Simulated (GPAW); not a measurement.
# A resonance of the O K edge of CuAgO2 (Pmmm) against bond length

The cell was scaled uniformly, with the atoms at fixed fractional places, and the O K spectrum of atom 5 (2 Cu at 1.88 Å and 2 Ag at 2.23 Å (distorted tetrahedral, site symmetry mm2) at V × 1) was computed each time (GPAW, LDA, excited-electron core hole (neutral cell), 16-atom cell with 5.6 Å between holes, 4×4×4 k points, dipole transitions, Gaussian full width 0.9 eV up to 4 eV, rising linearly to 3.5 eV at 25 eV). One of the maxima over 12 eV that can be followed through the series is drawn at random; its energy counts from each run's own zero, the lowest empty level, and is refined by a parabola through three grid points.

| volume | nearest distance R (Å) | maximum (eV) |
| --- | --- | --- |
| V × 0.91 | 1.817 | ? |
| V × 0.94 | 1.837 | 16.06 |
| V × 1 | 1.875 | 15.56 |
| V × 1.09 | 1.930 | 14.74 |

A scattering resonance should follow E = a + b/R². Fit this to the given rows and predict the maximum at V × 0.91.

With x = 1/R²: 0.29633, 0.28444 and 0.26846 Å⁻², mean 0.28308; the mean of E is 15.453 eV. Σ(x − x̄)(E − Ē) = 0.01861 and Σ(x − x̄)² = 0.0003912, so b = 47.6 eV Å² and a = 15.453 − 47.6 × 0.28308 = 1.98 eV. The line passes the given rows within 0.04 eV. At R = 1.817 Å, x = 0.30289 and E = 16.40 eV. The run gives 16.29 eV: the extrapolation misses by +0.11 eV, against a total move of 1.55 eV over the series. The offset a shouldn't be read as the rule's energy origin: the zero itself moves with volume. Over so small a range of R any smooth trend fits this form. The hole lies in one spin channel, while the script sums the empty states of both and takes the lower zero; where the two channels are split, this blurs and shifts the curve. The unit cell's mesh shows no gap over 0.35 eV. That is right for a metallic compound; for a small-gap or correlated insulator it would be the fault of the functional or of the assumed magnetic order, and the hole would be screened too well.

Measured cost of this study's runs, whether or not they are used above (GPAW, LDA, spin-polarised, CuAgO2, cutoff 500 eV), all on 4 MPI ranks of Arm Neoverse V2, shared host:

| run | atoms | k-mesh | spectrum's k-mesh | empty bands | core hole | wall time |
| --- | --- | --- | --- | --- | --- | --- |
| SCF | 8 | 5×5×5 | – | – | – | 2.7 min |
| core-level spectrum | 16 | 3×3×3 | 4×4×4 | 124 | XCH | 8.9 min |
| core-level spectrum | 16 | 3×3×3 | 4×4×4 | 113 | XCH | 7.1 min |
| core-level spectrum | 16 | 3×3×3 | 4×4×4 | 117 | XCH | 8.4 min |
| core-level spectrum | 16 | 3×3×3 | 4×4×4 | 135 | XCH | 9.8 min |

[Hosts, paths, dates, database ids (printed as entryN), source tags and the programs' standing remarks are cut or masked in the printed files.]

[Lists of maxima count a maximum above −3 eV only where it reaches 4 % of the highest in the window and stands out from its surroundings by 2 % of it (1.5 % where it reaches 55 %); shoulders and weaker maxima are passed over, and of the rest the first, up to two pre-edge ones and the few strongest are named.]
